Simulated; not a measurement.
# P_Sn (0) in a 72-atom cell of SnO2 (P4_2/mnm), part 2 of 2

How does the lattice of SnO2 (P4_2/mnm) respond to P_Sn at charge 0, and which states lie at the filling edge? The model is a cell of 72 host atoms with 1 Sn taken out and 1 P put in.

Plane-wave PAW DFT, PBEsol; relaxation and single points of a defect supercell.

So far: The starting structure; Relaxation, PBEsol.

**3. Single point on the relaxed structure**

Level of this step: plane-wave PAW DFT, PBEsol; single point of a neutral defect supercell on the structure relaxed with PBEsol; PAW set soft_1.

The relaxed structure is kept and the sampling changed to a 2×2×2 shifted mesh. This run also reports how far each state near the gap is spread, and the spin density at the nuclei.

The sampling is now a 2×2×2 shifted mesh.

q0_M1.point/input.yaml

```yaml
crystal:
  checkpoint: "../q0_M1.relax.run"
  host: checkpoint
basis:
  ecutwfc: 420
  xc_grid: 2
hamiltonian:
  xc: pbesol
  pseudopotentials: { kind: paw, paw: { folder: soft_1 }, xc_functional: pbe }
kpoints:
  mp_grid: { grid: [2, 2, 2], shift: [0.5, 0.5, 0.5] }
magnetization:
  spin_polarized: true
  initial_magnetization: 1
  spin_locking: { lock_magnetization: hard }
scf:
  occupations: { method: fermi_dirac, width: 0.01 }
  max_iter: 80
output:
  forces: true
  eigenvalues: true
  charged_corrections:
    epsilon: [4.6, 4.6, 4.91]
    static_epsilon: [13.48, 13.48, 10.41]
    defect_position: [0.5, 0.5, 0.666667]
  eigenstates: { localisation: true }
  populations: true
  efg: {}
  band_densities: [{ bands: [v1, v1] }, { bands: [c1, c1] }]
  write_density: true
  write_potential: true
  volumetric_format: npy
  elf: true
checkpoint:
  read: "../q0_M1.relax.run"
  write: "../q0_M1.point.run"
  compress: false
  write_wavefunctions: false
  write_every: 100000
```

Run with:

```sh
dft run input.yaml --threads 4 --pin off --max-ram 7536MiB --backend cpu --events-out ev --progress --plain --runs-dir out
```

Numbers of over 12 decimals in the logs are rounded to 6 here.

Log:

```text
[...]
crystal.checkpoint: the structure is that of <dir>, a `relax` run, at its step 8: its result, under pbesol at a charge of 0 e; 72 atoms read, 0 with a starting moment; crystal.structure_sha256 for this input is
Sn: output.efg is read without spin–orbit coupling, which moves field gradients at and beside such atoms by some per cent and up to a factor of two; PAW files take it under magnetization.noncollinear and magnetization.spin_orbit
[...]
Crystal: 72 atoms, lattice volume = 876.309 Å³
Basis set: ecut = 420 eV, 17113 PW (Γ), exchange–correlation on 128×128×144 points (8 copies of the dense FFT grid, shifted against one another)
Bands: 380, of which v1, the nominal top of the filled ones, is band 308 counted from 1 (307 counted from 0)
Symmetry: 1 space group operations
[...]
k-points: 4 of 8 (time reversal used)
[...]
Starting moments: Σ|m| = 1 μB on 72 of 72 sites; this step starts from the density that it was given
[...]
SCF iter   8: F=-164507.818766 eV  HF=-164507.818766 eV  |F-HF|=2.76e-9  |Δ(HF+E_count)|=   3.06e-9  Δρ=3.88e-7 (↑3.57e-7 ↓3.88e-7)  dr2=3.58e-9  dr2_m=9.37e-11  M=1.000 μB ∫|m|=1.025 μB  ethr=1.00e-12  ⟨swp⟩=8.8  Hψ=16312  notcnv=0
SCF 1 converged in 8 iterations: F = -164507.818766 eV  dr2 = 3.58e-9
[...]
SCF converged after 8 iterations
Stability checked in part: among states of this total moment the steps that led to this state did not find it unstable. No probe was made; neither looks for a lower state of another moment (fixed_total_moment; see scf.lower_state_search)
Magnetization: 1.0000 μB (308.0000 up, 307.0000 down)
Absolute magnetization: 1.0104 μB (∫|ρ↑−ρ↓|, with the PAW one-centre terms)
[...]
Per-site moments (μB) at R_I (Å): [(0.0073163, 0.851625), (0.00669961, 0.855264), (0.00912188, 0.852281), [... 69 left out ...]
Free energy (F): -164507.818766 eV
[...]
Internal energy: -164507.818766 eV  (E = F + TS)
E sigma→0 (E₀):  -164507.818766 eV
Fermi energy:    10.807290 (↑ 11.468914, ↓ 9.877186) eV
[...]
--- Forces (eV/Å), atoms counted from 1 ---
  atom   1  Sn    -0.00105326     0.00023066     0.00591679
  atom   2  Sn    -0.00131923    -0.00251520    -0.00293361
  [... 15 atoms left out ...]
  atom  18  O      0.00594975    -0.00009157    -0.00971352
  [... 9 atoms left out ...]
  atom  28  O     -0.00442801     0.00342059    -0.00098464
  [... 5 atoms left out ...]
  atom  34  O     -0.00479507     0.00036801     0.00209142
  [... 1 atom left out ...]
  atom  36  O     -0.01259531     0.00016964    -0.01464613
  [... 10 atoms left out ...]
  atom  47  O      0.00496027    -0.00172499    -0.00005070
  [... 5 atoms left out ...]
  atom  53  O      0.00254091    -0.00386150     0.00486803
  [... 2 atoms left out ...]
  atom  56  Sn     0.00404452     0.00327905     0.02268723
  [... 5 atoms left out ...]
  atom  62  Sn    -0.00192507    -0.00115008    -0.02003695
  [... 5 atoms left out ...]
  atom  68  P      0.00318293     0.00207702    -0.00258206
  atom  69  O     -0.00474784     0.00179302     0.01693844
  [... 3 atoms left out ...]
  max |Σ_I F_I| component: 1.87e-7 eV/Å
--- PAW observables at the nuclei: V_zz in 10²¹ V/m², potentials from the cell's mean, atoms counted from 1 ---
  [... 34 lines on atoms farther from the defect left out ...]
  atom  18  O  V_zz =   -13.306834   η = 0.8054   by run symmetry: allowed
            electrostatic potential = -625.943770 V   contact ρ = 2147.912661 e/Å³   contact ρ_s (e/Å³): all electrons +0.380243, valence +0.382659
  [... 18 lines on atoms farther from the defect left out ...]
  atom  28  O  V_zz =   -12.792734   η = 0.8558   by run symmetry: allowed
[...]
atom  34  O  V_zz =   -12.790459   η = 0.8561   by run symmetry: allowed
[...]
atom  36  O  V_zz =   -11.206198   η = 0.1110   by run symmetry: allowed
[...]
atom  47  O  V_zz =   -12.791923   η = 0.8552   by run symmetry: allowed
[...]
atom  53  O  V_zz =   -12.788453   η = 0.8564   by run symmetry: allowed
[...]
atom  56  Sn V_zz =   +12.783757   η = 0.4800   by run symmetry: allowed
[...]
atom  62  Sn V_zz =   +12.761637   η = 0.4762   by run symmetry: allowed
[...]
atom  68  P  V_zz =    +1.179151   η = 0.4947   by run symmetry: allowed
[...]
atom  69  O  V_zz =   -13.304036   η = 0.8065   by run symmetry: allowed
[...]
--- Band table (eV; the first three rows and the last of 8) ---
[...]
[... further k-points left out ...]
--- Löwdin populations: 72 sites ---
  site symbol       q [e]    m [muB]
     0     Sn     12.3061     0.0220
     1     Sn     12.3128     0.0203
  [... 15 atoms left out ...]
    17      O      6.7293     0.0087
  [... 9 atoms left out ...]
    27      O      6.7226     0.0100
  [... 5 atoms left out ...]
    33      O      6.7226     0.0100
  [... 1 atom left out ...]
    35      O      6.7919     0.0089
  [... 10 atoms left out ...]
    46      O      6.7226     0.0100
  [... 5 atoms left out ...]
    52      O      6.7226     0.0100
  [... 2 atoms left out ...]
    55     Sn     12.3331     0.0311
  [... 5 atoms left out ...]
    61     Sn     12.3329     0.0310
  [... 5 atoms left out ...]
    67      P      3.1364     0.0196
    68      O      6.7293     0.0087
  [... 3 atoms left out ...]
  spilling = 0.005119 (of n_electrons = 615.000000)
--- Band densities, each state counted as filled ---
  window                                       electrons  max residual (eV)  cut levels
  bands: [v1, v1]                    1.000000 + 1.000000             2.1e-4           0
  bands: [c1, c1]                    1.000000 + 1.000000             1.1e-4           0
```

Wall time 4.6 min (4 threads of Arm Neoverse V2, shared host); peak memory 6 GiB.

Under PBEsol at a 2×2×2 shifted mesh the largest force component on this structure is 0.02 eV/Å.

States next to the filling edge at the first k-point, on the run's own zero (eigenstates.tsv). The participation number counts the atoms that a state is spread over, of 72; bands count from 0.

```csv
spin,band,energy (eV),occupation,participation,largest share on,share
down,301,8.384,1.00,34.3,O10,0.05
down,302,8.422,1.00,29.5,O60,0.08
down,303,8.431,1.00,40.4,O60,0.04
down,304,8.476,1.00,31.3,O22,0.06
down,305,8.665,1.00,34.1,O69,0.07
down,306,8.934,1.00,12.4,O69,0.16
down,307,10.826,0.00,70.0,Sn56,0.02
down,308,12.165,0.00,39.8,Sn56,0.07
down,309,12.339,0.00,50.3,Sn38,0.03
down,310,12.503,0.00,67.2,Sn7,0.03
down,311,12.977,0.00,56.5,Sn67,0.03
up,302,8.406,1.00,30.2,O60,0.07
up,303,8.415,1.00,40.1,O60,0.04
up,304,8.461,1.00,31.4,O22,0.06
up,305,8.649,1.00,34.0,O69,0.07
up,306,8.918,1.00,12.4,O69,0.16
up,307,10.799,1.00,70.0,Sn56,0.02
up,308,12.136,0.00,39.7,Sn56,0.07
up,309,12.314,0.00,50.4,Sn38,0.03
up,310,12.478,0.00,67.2,Sn7,0.03
up,311,12.951,0.00,56.5,Sn67,0.03
up,312,13.109,0.00,37.3,Sn14,0.08
```

Under PBEsol at the first k-point of a 2×2×2 shifted mesh, the highest filled state is spin up, spread over 70 of 72 atoms, and the lowest empty one, 0.03 eV above it, is spin down, spread over 70 of 72 atoms.

Valence electrons by atom (Löwdin), nearest atoms first, with the excess over far atoms of the same element, which can also hold differences between inequivalent host sites (the log counts sites from 0):

```csv
atom,distance from the centre (Å),electrons,excess
P68,0.00,3.136,-
O28,1.77,6.723,-0.068
O34,1.77,6.723,-0.068
O47,1.77,6.723,-0.068
O53,1.77,6.723,-0.068
O69,1.82,6.729,-0.061
O18,1.82,6.729,-0.061
Sn62,3.15,12.333,0.027
```

The atoms' spheres hold 0.62 of the 1 μB, none over 0.02 μB.

Contact couplings A = (2/3) μ0 ge μB gN μN ρs / (2S h), for each element's most abundant magnetic isotope:

```csv
atom,isotope,distance from the centre (Å),contact spin density (e/Å³),A (MHz)
Sn56,119Sn,3.15,6.59,-1636.9
Sn62,119Sn,3.15,6.57,-1632.8
Sn14,119Sn,6.74,5.20,-1292.2
Sn1,119Sn,5.89,4.75,-1180.4
Sn55,119Sn,5.89,4.75,-1179.3
Sn31,119Sn,3.69,4.69,-1164.5
Sn49,119Sn,3.70,4.69,-1164.5
Sn25,119Sn,3.69,4.69,-1164.2
Sn43,119Sn,3.70,4.68,-1163.1
Sn13,119Sn,3.66,4.54,-1127.8
```

Spin density in the ab plane at fractional z = 0.667, through the centre, with atoms of Sn and O and P within 0.45 Å of it.

Ten even steps from '_' (-0.29 × 1e-2 e/Å³) to '@' (2.30 × 1e-2 e/Å³), each cell a mean:
```
__..::::..................____..::..............::::__
::::::......................::::..................::::
::..............::--::......................--::....::
................++%%==....................==@@++::....
................::++--....................::##++::....
......................................................
........::............................................
......==%%++....................--==::................
......--**==....................==%%==................
::......::..............::::::..::==::..............::
......................::------::..................::..
__....................----..::--::..................__
__..::................::--::----::....................
..::..............::....::----::......................
................::++++::....................----......
................::****::..................::%%##::....
..................::::......................====::....
......................................................
......::--::......................::::................
......--@@%%::..................::**##::..............
......::++++::..................::++**::..............
::::....................::::........::............::::
....::................::........................::::..
__..::::..............::..____..................::::__
```
Columns run along a (9.5 Å), rows up along b (9.5 Å). Atoms in or near the plane, at fractional coordinates: Sn at (0.00, 0.00), O at (0.16, 0.16), O at (0.37, 0.36), Sn at (0.00, 0.50), O at (0.15, 0.66), O at (0.35, 0.85), Sn at (0.50, 0.00), O at (0.65, 0.15), O at (0.85, 0.34), P at (0.50, 0.50), O at (0.63, 0.63), O at (0.84, 0.84).

ELF in the ab plane at fractional z = 0.667, through the centre, with atoms of Sn and O and P within 0.45 Å of it. It is the smooth field of the valence electrons, not physical close to the nuclei.

Values, 13 rows by 16 columns, each cell a mean:
```
0.08 0.18 0.08 0.04 0.37 0.55 0.34 0.11 0.08 0.17 0.07 0.04 0.31 0.47 0.28 0.11
0.13 0.09 0.04 0.15 0.75 0.64 0.75 0.34 0.13 0.09 0.04 0.17 0.76 0.68 0.74 0.29
0.03 0.09 0.15 0.12 0.49 0.70 0.78 0.35 0.03 0.05 0.07 0.14 0.60 0.68 0.80 0.35
0.17 0.71 0.74 0.52 0.15 0.22 0.18 0.04 0.16 0.63 0.61 0.27 0.15 0.33 0.27 0.06
0.25 0.76 0.58 0.78 0.27 0.03 0.05 0.09 0.35 0.77 0.58 0.71 0.16 0.03 0.05 0.08
0.12 0.33 0.62 0.55 0.10 0.03 0.18 0.31 0.42 0.75 0.71 0.63 0.11 0.04 0.14 0.15
0.01 0.16 0.11 0.04 0.09 0.23 0.39 0.23 0.06 0.36 0.14 0.05 0.06 0.16 0.18 0.05
0.15 0.15 0.06 0.05 0.57 0.77 0.73 0.63 0.29 0.21 0.05 0.05 0.54 0.75 0.59 0.22
0.07 0.04 0.04 0.07 0.46 0.68 0.73 0.55 0.06 0.04 0.03 0.10 0.66 0.60 0.76 0.49
0.05 0.35 0.54 0.35 0.14 0.36 0.50 0.21 0.04 0.27 0.42 0.23 0.25 0.59 0.64 0.25
0.19 0.77 0.63 0.72 0.35 0.05 0.04 0.04 0.20 0.77 0.66 0.70 0.25 0.06 0.05 0.04
0.18 0.52 0.74 0.79 0.32 0.04 0.09 0.15 0.19 0.58 0.71 0.80 0.31 0.03 0.10 0.16
0.03 0.18 0.26 0.23 0.05 0.06 0.16 0.07 0.03 0.19 0.33 0.30 0.06 0.05 0.17 0.07
```
Columns run along a (9.5 Å), rows up along b (9.5 Å). Atoms in or near the plane, at fractional coordinates: Sn at (0.00, 0.00), O at (0.16, 0.16), O at (0.37, 0.36), Sn at (0.00, 0.50), O at (0.15, 0.66), O at (0.35, 0.85), Sn at (0.50, 0.00), O at (0.65, 0.15), O at (0.85, 0.34), P at (0.50, 0.50), O at (0.63, 0.63), O at (0.84, 0.84).

ELF of down spins in the ab plane at fractional z = 0.667, through the centre, with atoms of Sn and O and P within 0.45 Å of it. It is the smooth field of the valence electrons, not physical close to the nuclei.

Values, 13 rows by 16 columns, each cell a mean:
```
0.08 0.17 0.07 0.04 0.37 0.55 0.34 0.11 0.08 0.17 0.07 0.04 0.31 0.47 0.28 0.11
0.13 0.09 0.04 0.15 0.75 0.64 0.75 0.34 0.13 0.09 0.04 0.18 0.76 0.68 0.74 0.29
0.03 0.10 0.16 0.12 0.50 0.70 0.78 0.35 0.03 0.05 0.07 0.14 0.60 0.67 0.80 0.36
0.18 0.71 0.74 0.52 0.15 0.22 0.18 0.04 0.16 0.64 0.62 0.28 0.15 0.33 0.27 0.06
0.25 0.76 0.58 0.78 0.27 0.03 0.05 0.09 0.35 0.77 0.58 0.72 0.17 0.03 0.05 0.08
0.12 0.33 0.62 0.55 0.10 0.03 0.18 0.30 0.41 0.75 0.71 0.63 0.11 0.04 0.14 0.14
0.01 0.16 0.10 0.04 0.09 0.23 0.39 0.23 0.06 0.35 0.14 0.06 0.06 0.16 0.18 0.05
0.15 0.14 0.06 0.05 0.57 0.77 0.73 0.63 0.28 0.21 0.05 0.05 0.54 0.76 0.60 0.22
0.07 0.04 0.04 0.07 0.47 0.68 0.73 0.55 0.06 0.04 0.03 0.10 0.66 0.60 0.76 0.49
0.05 0.35 0.54 0.35 0.14 0.36 0.50 0.21 0.04 0.27 0.42 0.23 0.25 0.60 0.64 0.25
0.19 0.77 0.63 0.72 0.35 0.05 0.03 0.04 0.20 0.77 0.66 0.70 0.25 0.06 0.05 0.04
0.18 0.52 0.74 0.79 0.32 0.03 0.09 0.15 0.19 0.58 0.71 0.80 0.32 0.03 0.09 0.15
0.03 0.17 0.26 0.23 0.05 0.06 0.16 0.07 0.03 0.18 0.33 0.30 0.06 0.05 0.16 0.07
```
Columns run along a (9.5 Å), rows up along b (9.5 Å). Atoms in or near the plane, at fractional coordinates: Sn at (0.00, 0.00), O at (0.16, 0.16), O at (0.37, 0.36), Sn at (0.00, 0.50), O at (0.15, 0.66), O at (0.35, 0.85), Sn at (0.50, 0.00), O at (0.65, 0.15), O at (0.85, 0.34), P at (0.50, 0.50), O at (0.63, 0.63), O at (0.84, 0.84).

From the caveats of place-levels on the PBEsol run of this state at a 2×2×2 shifted mesh, each cut to its opening words:

- charge 0 (1 μB): a band-filling correction moves a carrier to the host's band edge, which changes its energy by -0.807 eV
- charge 0 (1 μB): its displacements don't fall off away from the defect: farther atoms stand 0.015 Å off the host's places

**4. Outcome**

```json
{
  "charge": "0",
  "total moment": "1.00 μB, locked in the input",
  "energy gained in the first finished relaxation of this state as set up": "3.84 eV, from the randomly displaced start",
  "largest displacement from the ideal sites": "0.31 Å",
  "neighbours of P68": "O 1.77, O 1.77, O 1.77, O 1.77, O 1.82, O 1.82 Å",
  "move of P68 off its site": "0.00 Å",
  "highest filled state at the first k-point": "spin up, spread over 70 of 72 atoms",
  "lowest empty state at the first k-point": "0.03 eV above it, spin down, spread over 70 of 72 atoms"
}
```

In words: At charge 0 the cell relaxes by 3.84 eV from its start (a figure that depends in part on that start) in its first finished relaxation; after the last one (PBEsol) atoms stand up to 0.31 Å from the ideal sites; at the first k-point the highest filled state is spread over 70 of 72 atoms and the lowest empty one lies 0.03 eV above it. place-levels (PBEsol) holds charge 0 at 1 μB, and puts (+1/0) at 0.93 eV (with band filling) above the valence top, with a gap of 0.92 eV. The energy fell by 3.845 eV from the randomly displaced start; against the sites as typed, O53 ends farthest off, by 0.31 Å, once the mean shift is taken out. Under PBEsol at a 2×2×2 shifted mesh, the place-levels run that reads this state adds a band-filling term of -0.81 eV, which it does where it finds carriers beyond a band edge of the host. Under PBEsol the spin or a carrier reads as spread out; as far as it is, those hyperfine couplings shrink as the cell grows and aren't those of a centre alone. Limits: PBEsol makes the gap too small and tends to spread out bound carriers; spin–orbit coupling, which can matter with heavy atoms, is left out.

[Logs are printed without paths, hosts, clocks, repeated set-up lines and the standing remarks that a program may print on its own settings, such as how far it seeks lower states.]

[Hosts, paths, dates, database ids (printed as entryN), source tags and the programs' standing remarks are cut or masked in the printed files.]

[A defect's name tells the site on which it was built; relaxed atoms can leave that site.]

[For some hosts the program warned that the k-mesh of the response run may be too coarse for force constants and the static dielectric constant; such warnings are not shown here.]
